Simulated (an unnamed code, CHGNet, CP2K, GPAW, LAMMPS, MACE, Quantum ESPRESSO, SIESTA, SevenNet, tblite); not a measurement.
**Quantum ESPRESSO runs on glassy 77Na2O-23TiO2 (mol %) (66 atoms)**

Aim: run glassy 77Na2O-23TiO2 (mol %) (66 atoms) in Quantum ESPRESSO and see how near its forces come to a plane-wave reference.

Program: Quantum ESPRESSO 7.5. Level of theory: the method is named at each step. Results are calculated unless marked as measured.

## 1. Set-up

The cell holds 66 atoms: 34 Na, 5 Ti and 27 O. Its edges and angles: a = 9.229 Å, b = 9.229 Å, c = 9.229 Å, α = 90.0°, β = 90.0°, γ = 90.0°. 66 atoms (34 Na, 5 Ti, 27 O) placed at random at 3.15 g/cm³, melted at 4000 K for 10 ps at fixed volume with the Morse and Coulomb pair potential with partial charges (Pedone, Malavasi, Menziani, Cormack and Segre, J. Phys. Chem. B 110, 11780 (2006)). Quenched from 4000 K to 300 K at 10 K/ps and fixed volume, held 10 ps at zero pressure.

The yardstick, on the same geometry:

| Item | Value |
| --- | --- |
| method | Kohn-Sham DFT, PBE, PAW, plane waves (unnamed code); cutoff 420 eV, Γ point, fermi-dirac smearing of 0.05 eV; PAW set soft_2 |
| r.m.s. force component | 0.6986 eV/Å |
| longest force | 3.675 eV/Å |
| pressure | 7.324 GPa |
| gap (highest filled to lowest empty level) | 2.302 eV |
| SCF cycles | 11 |
| time | 11 s on 4 threads of Arm Neoverse V1, shared host |
| CPU time | 39 s |

## 2. PBE, sssp-1.3.0-efficiency, 60/480 Ry

Method: Kohn-Sham DFT, PBE, SSSP efficiency 1.3.0 pseudopotentials, plane waves.

File pw.in:

```
&control
  calculation = 'scf'
  pseudo_dir = './pseudo'
  outdir = './tmp'
  disk_io = 'none'
  tprnfor = .true.
  tstress = .true.
/
&system
  ibrav = 0
  nat = 66
  ntyp = 3
  ecutwfc = 60
  ecutrho = 480
  nosym = .true.
  occupations = 'smearing'
  smearing = 'fd'
  degauss = 0.003675
/
&electrons
  conv_thr = 3.3e-07
  electron_maxstep = 100
  mixing_beta = 0.4
  mixing_mode = 'plain'
  diagonalization = 'david'
/
ATOMIC_SPECIES
Na 22.990 Na.upf
Ti 47.867 Ti.upf
O 15.999 O.upf
CELL_PARAMETERS angstrom
9.22896 0.00000 0.00000
0.00000 9.22896 0.00000
0.00000 0.00000 9.22896
ATOMIC_POSITIONS crystal
Na 0.24669 0.22367 0.33706
Na 0.09726 0.98756 0.46990
Na 0.36640 0.45650 0.25361
Na 0.97124 0.29435 0.30472
Na 0.13853 0.57675 0.34288
Na 0.55484 0.48706 0.39866
Na 0.58903 0.96370 0.94357
Na 0.25248 0.21503 0.93558
Na 0.71523 0.63127 0.96290
Na 0.96858 0.76999 0.50050
Na 0.88089 0.14092 0.62055
Na 0.49692 0.52914 0.64520
Na 0.05938 0.94076 0.80801
Na 0.38009 0.11776 0.11686
Na 0.35439 0.97363 0.74824
Na 0.46334 0.75957 0.03808
Na 0.81536 0.51605 0.50687
Na 0.58960 0.14952 0.74795
Na 0.67647 0.66830 0.24025
Na 0.28917 0.53550 0.00912
Na 0.94741 0.55468 0.13073
Na 0.37379 0.71852 0.45209
Na 0.30710 0.70884 0.79818
Na 0.01831 0.21938 0.05198
Na 0.56252 0.99228 0.33929
Na 0.73421 0.22553 0.44060
Na 0.83903 0.16348 0.89578
Na 0.33522 0.98234 0.48896
Na 0.55749 0.42582 0.84641
Na 0.07620 0.61628 0.70830
Na 0.04037 0.44275 0.92743
Na 0.46422 0.22558 0.52450
Na 0.88271 0.81114 0.91356
Na 0.85876 0.41923 0.74179
Ti 0.65404 0.31552 0.12579
Ti 0.17502 0.85088 0.12123
Ti 0.85939 0.95460 0.20194
Ti 0.18973 0.34607 0.64234
Ti 0.66602 0.82097 0.64579
O 0.27210 0.45392 0.77402
O 0.18604 0.80962 0.60619
O 0.21731 0.99580 0.26993
O 0.69756 0.85725 0.13050
O 0.78787 0.39908 0.97849
O 0.26388 0.16364 0.62017
O 0.15289 0.38287 0.15109
O 0.86524 0.00713 0.39705
O 0.52224 0.23743 0.28853
O 0.66173 0.34522 0.62626
O 0.77821 0.96342 0.76090
O 0.29716 0.72271 0.20525
O 0.00557 0.98301 0.05220
O 0.53786 0.74670 0.77606
O 0.77280 0.42704 0.27303
O 0.62844 0.71890 0.48446
O 0.78806 0.14757 0.15857
[... 6 atom lines left out ...]
O 0.04770 0.25482 0.79479
O 0.02617 0.40058 0.55008
O 0.82782 0.68420 0.69268
O 0.54304 0.49638 0.09959
K_POINTS gamma
```

Started as:

```sh
> OMP_NUM_THREADS=1 mpirun -np 2 pw.x -in pw.in > output.txt
```

The log of the run:

```text
Program PWSCF
     gamma-point specific algorithms are used
     Parallelization info
     sticks:   dense  smooth     PW     G-vecs:    dense   smooth      PW
     Min        5796    2894    728               470749   166389   20924
     Max        5801    2895    729               470752   166390   20927
     Sum       11597    5789   1457               941501   332779   41851
     bravais-lattice index     =            0
     lattice parameter (alat)  =      17.4402  a.u.
     unit-cell volume          =    5304.6275 (a.u.)^3
     number of atoms/cell      =           66
     number of atomic types    =            3
     number of electrons       =       528.00
     number of Kohn-Sham states=          317
     kinetic-energy cutoff     =      60.0000  Ry
     charge density cutoff     =     480.0000  Ry
     scf convergence threshold =      3.3E-07
     mixing beta               =       0.4000
     number of iterations used =            8  plain     mixing
     Exchange-correlation= SLA  PW   PBX  PBC
                           (   1   4   3   4   0   0   0)
     crystal axes: (cart. coord. in units of alat)
               a(1) = (   1.000000   0.000000   0.000000 )
               a(2) = (   0.000000   1.000000   0.000000 )
               a(3) = (   0.000000   0.000000   1.000000 )
     reciprocal axes: (cart. coord. in units 2 pi/alat)
               b(1) = (  1.000000  0.000000  0.000000 )
               b(2) = (  0.000000  1.000000  0.000000 )
               b(3) = (  0.000000  0.000000  1.000000 )
     PseudoPot. # 1 for Na:
     Pseudo is Ultrasoft, Zval =  9.0
     PseudoPot. # 2 for Ti:
     Pseudo is Ultrasoft + core correction, Zval = 12.0
     PseudoPot. # 3 for O :
     Pseudo is Projector augmented-wave + core cor, Zval =  6.0
     atomic species   valence    mass     pseudopotential
     Na                9.00    22.99000     Na( 1.00)
     Ti               12.00    47.86700     Ti( 1.00)
     O                 6.00    15.99900     O ( 1.00)
     No symmetry found
   Cartesian axes
     number of k points=     1  Fermi-Dirac smearing, width (Ry)=  0.0037
                       cart. coord. in units 2pi/alat
        k(    1) = (   0.0000000   0.0000000   0.0000000), wk =   2.0000000
     Dense  grid:   470751 G-vectors     FFT dimensions: ( 125, 125, 125)
     Smooth grid:   166390 G-vectors     FFT dimensions: (  90,  90,  90)
     Check: negative core charge=   -0.000003
     Initial potential from superposition of free atoms
     starting charge     522.7859, renormalised to     528.0000
     negative rho (up, down):  7.123E-03 0.000E+00
     Starting wfcs are  328 randomized atomic wfcs
     Self-consistent Calculation
     iteration #  1     ecut=    60.00 Ry     beta= 0.40
     negative rho (up, down):  6.465E-03 0.000E+00
     total energy              =   -4962.82981291 Ry
     estimated scf accuracy    <      16.52185702 Ry
     iteration #  2     ecut=    60.00 Ry     beta= 0.40
     negative rho (up, down):  6.418E-03 0.000E+00
     total energy              =   -4966.37730723 Ry
     estimated scf accuracy    <       1.44620741 Ry
     iteration #  3     ecut=    60.00 Ry     beta= 0.40
     negative rho (up, down):  6.943E-03 0.000E+00
     total energy              =   -4966.51570798 Ry
     estimated scf accuracy    <       0.43121080 Ry
     iteration #  4     ecut=    60.00 Ry     beta= 0.40
     negative rho (up, down):  6.964E-03 0.000E+00
     total energy              =   -4966.53362777 Ry
     estimated scf accuracy    <       0.12815448 Ry
     iteration #  5     ecut=    60.00 Ry     beta= 0.40
     negative rho (up, down):  6.994E-03 0.000E+00
     total energy              =   -4966.54299657 Ry
     estimated scf accuracy    <       0.03270638 Ry
     iteration #  6     ecut=    60.00 Ry     beta= 0.40
[...]
total energy              =   -4966.54757536 Ry
     estimated scf accuracy    <       0.00251318 Ry
[...]
total energy              =   -4966.54832046 Ry
[...]
iteration # 11     ecut=    60.00 Ry     beta= 0.40
[...]
total energy              =   -4966.54832464 Ry
     estimated scf accuracy    <       0.00000154 Ry
     iteration # 12     ecut=    60.00 Ry     beta= 0.40
[...]
total energy              =   -4966.54832541 Ry
     estimated scf accuracy    <       0.00000048 Ry
     iteration # 13     ecut=    60.00 Ry     beta= 0.40
     negative rho (up, down):  6.918E-03 0.000E+00
     End of self-consistent calculation
          k = 0.0000 0.0000 0.0000 ( 20926 PWs)   bands (ev):
   -50.1418 -50.1150 -49.9167 -49.8926 -49.8775 -45.9088 -45.8985 -45.8479
   -45.7178 -45.5571 -45.5461 -45.5002 -45.4375 -45.4355 -45.3344 -45.2842
   -45.2797 -45.2587 -45.1723 -45.1578 -45.1219 -45.0943 -45.0703 -45.0079
   -44.9846 -44.9645 -44.9107 -44.9091 -44.8451 -44.8417 -44.8215 -44.6986
   -44.6857 -44.6395 -44.5323 -44.5259 -44.5211 -44.4945 -44.3996 -26.4832
   -26.4787 -26.4160 -26.3807 -26.3763 -26.3654 -26.3572 -26.3372 -26.3236
[...]
11.1502  11.2037  11.3229  11.4856  11.7804  11.8486  12.0681  12.1463
    12.2332  12.3257  12.4513  12.5512  12.6610  12.7040  12.8141  12.8837
    12.9682  13.0455  13.1040  13.2018  13.3751  13.5624  13.6265  13.7541
    13.7998  14.0909  14.1228  14.3410  14.4040
     the Fermi energy is     7.1589 ev
!    total energy              =   -4966.54832569 Ry
     estimated scf accuracy    <       0.00000006 Ry
     smearing contrib. (-TS)   =      -0.00000000 Ry
     internal energy E=F+TS    =   -4966.54832569 Ry
     The total energy is F=E-TS. E is the sum of the following terms:
     one-electron contribution =   -2716.74104754 Ry
     hartree contribution      =    1572.00391071 Ry
     xc contribution           =    -784.13024389 Ry
     ewald contribution        =   -2780.81748152 Ry
     one-center paw contrib.   =    -256.86346345 Ry
     convergence has been achieved in  13 iterations
     negative rho (up, down):  6.918E-03 0.000E+00
     Forces acting on atoms (cartesian axes, Ry/au):
     atom    1 type  1   force =     0.00246178    0.02429532   -0.00019110
     atom    2 type  1   force =    -0.03365581    0.01174863   -0.00987461
     atom    3 type  1   force =    -0.01697444   -0.01503938   -0.03137610
     atom    4 type  1   force =    -0.01320540    0.00051998    0.00828052
     atom    5 type  1   force =    -0.00716217   -0.00353831    0.00424859
     atom    6 type  1   force =     0.03986972   -0.03803526   -0.00540025
[...]
atom   64 type  3   force =    -0.05319178    0.02795512   -0.04935813
     atom   65 type  3   force =     0.03341543   -0.02152091    0.01621460
     atom   66 type  3   force =    -0.03052969    0.04139718   -0.01884959
     Total force =     0.379032     Total SCF correction =     0.000570
     Computing stress (Cartesian axis) and pressure
     negative rho (up, down):  6.918E-03 0.000E+00
          total   stress  (Ry/bohr**3)                   (kbar)     P=       76.94
   0.00053870  -0.00002896   0.00001013           79.25       -4.26        1.49
  -0.00002896   0.00041467  -0.00003819           -4.26       61.00       -5.62
   0.00001013  -0.00003819   0.00061577            1.49       -5.62       90.58
     Message from routine punch:
     Nothing written, as per user request (disk_io='none')
```

Banners, paths, timers and routine set-up lines are dropped from the logs unmarked, and long logs keep their key lines alone; longer cuts are marked.

Compared with the plane-wave run:

```
r.m.s. force component                           : 0.6926 eV/Å
r.m.s. difference of force components            : 23.56 meV/Å
longest difference of force vectors              : 103.7 meV/Å
force difference over r.m.s. force               : 3.372 %
slope of forces against the reference's          : 0.9908
correlation of force components                  : 0.9995
gap (highest filled to lowest empty level) : 2.301 eV
gap difference                                   : -0.0012 eV
pressure                                         : 7.694 GPa
pressure difference                              : 0.37 GPa
```

Length of the force difference by element (eV/Å):

```
element  atoms    mean   most
     Na     34   0.026  0.067
      O     27   0.051   0.10
     Ti      5  0.0059  0.012
```

Levels nearest the highest filled one (eV from it): -0.56, -0.53, -0.50, -0.40, -0.35, -0.34, -0.28, -0.23, -0.12, -0.09, -0.05, 0.00, 2.30, 3.27, 3.40, 3.40, 3.50, 3.60, 3.63, 3.68, 3.76, 3.80, 3.88, 4.00.

The surroundings of Ti35, one of the 5 Ti atoms, nearest first, numbered as they follow in the input and with coordinates relative to it.

```csv
atom,x,y,z,distance (Å),bonds,Fx,Fy,Fz (eV/Å)
Ti35,0.00,0.00,0.00,0.00,6,0.57,0.10,0.40
O57,-0.98,-1.01,-1.38,1.97,7,-0.28,0.28,-0.50
O66,-1.02,1.67,-0.24,1.97,8,-0.78,1.06,-0.48
O44,1.24,0.77,-1.36,1.99,8,0.99,0.22,-0.68
O56,1.24,-1.55,0.30,2.01,6,0.41,0.18,-0.27
O54,1.10,1.03,1.36,2.03,7,-0.03,0.47,0.87
O48,-1.22,-0.72,1.50,2.06,8,-0.56,0.20,-0.04
Na29,-0.89,1.02,-2.58,2.91,5,0.23,-0.91,1.29
Na27,1.71,-1.40,-2.12,3.06,6,-0.72,-0.42,0.58
Na26,0.74,-0.83,2.91,3.11,5,-0.52,-0.22,-1.67
Na6,-0.92,1.58,2.52,3.11,6,1.03,-0.98,-0.14
Na14,-2.53,-1.83,-0.08,3.12,4,0.57,-0.36,1.07
Na3,-2.65,1.30,1.18,3.18,5,-0.44,-0.39,-0.81
```

Forces lie 3.4 % from the reference's.

## 3. PBE+D3(BJ), sssp-1.3.0-efficiency, 60/480 Ry

Method: Kohn-Sham DFT, PBE+D3(BJ), SSSP efficiency 1.3.0 pseudopotentials, plane waves.

Changes to pw.in since step 2:

```diff
@@ -18,2 +18,5 @@
   degauss = 0.003675
+  vdw_corr = 'dft-d3'
+  dftd3_version = 4
+  dftd3_threebody = .false.
 /
```

The log of the run:

```text
[banner, memory and clock lines left out]
Program PWSCF
     gamma-point specific algorithms are used
[... lines left out ...]
     total energy              =   -4967.64619090 Ry
[... lines left out ...]
     total energy              =   -4967.78459165 Ry
[... lines left out ...]
     total energy              =   -4967.81720831 Ry
[... lines left out ...]
     total energy              =   -4967.81720908 Ry
[... lines left out ...]
     the Fermi energy is     7.1589 ev
!    total energy              =   -4967.81720936 Ry
[... lines left out ...]
     The total energy is F=E-TS. E is the sum of the following terms:
[... lines left out ...]
     convergence has been achieved in  13 iterations
[... lines left out ...]
     atom    1 type  1   force =     0.00227788    0.02427060   -0.00015170
     atom    2 type  1   force =    -0.03390581    0.01196016   -0.00979205
     atom    3 type  1   force =    -0.01693694   -0.01500542   -0.03132336
[...]
atom   65 type  3   force =     0.03334937   -0.02158296    0.01630315
     atom   66 type  3   force =    -0.03057915    0.04124006   -0.01886753
     Total force =     0.378650     Total SCF correction =     0.000570
     Computing stress (Cartesian axis) and pressure
     negative rho (up, down):  6.918E-03 0.000E+00
          total   stress  (Ry/bohr**3)                   (kbar)     P=       41.20
   0.00029506  -0.00002875   0.00001045           43.40       -4.23        1.54
  -0.00002875   0.00017199  -0.00003775           -4.23       25.30       -5.55
   0.00001045  -0.00003775   0.00037313            1.54       -5.55       54.89
     Message from routine punch:
     Nothing written, as per user request (disk_io='none')
```

Numbers from this run, and their distance from the reference:

```yaml
r_m_s_force_component: 0.6919 eV/Å
r_m_s_difference_of_force_components: 24.5 meV/Å
longest_difference_of_force_vectors: 106.7 meV/Å
force_difference_over_r_m_s_force: 3.506 %
slope_of_forces_against_the_reference_s: 0.9898
correlation_of_force_components: 0.9994
spacing_of_highest_filled_and_lowest_empty_level: 2.301 eV
gap_difference: -0.0012 eV
pressure: 4.12 GPa
pressure_difference: -3.205 GPa
```

Against the first run (3.4 %), the force difference from the reference is 3.5 %; the model has changed, so this is no error of the program alone.

[end of part 1 of 2]

[Also dropped from logs without a mark: logging warnings of Python, and SIESTA's first energy breakdown and zero terms.]

[Logs are printed without paths, hosts, clocks, repeated set-up lines and the standing remarks that a program may print on its own settings, such as how far it seeks lower states.]

[Hosts, paths, dates, database ids (printed as entryN), source tags and the programs' standing remarks are cut or masked in the printed files.]
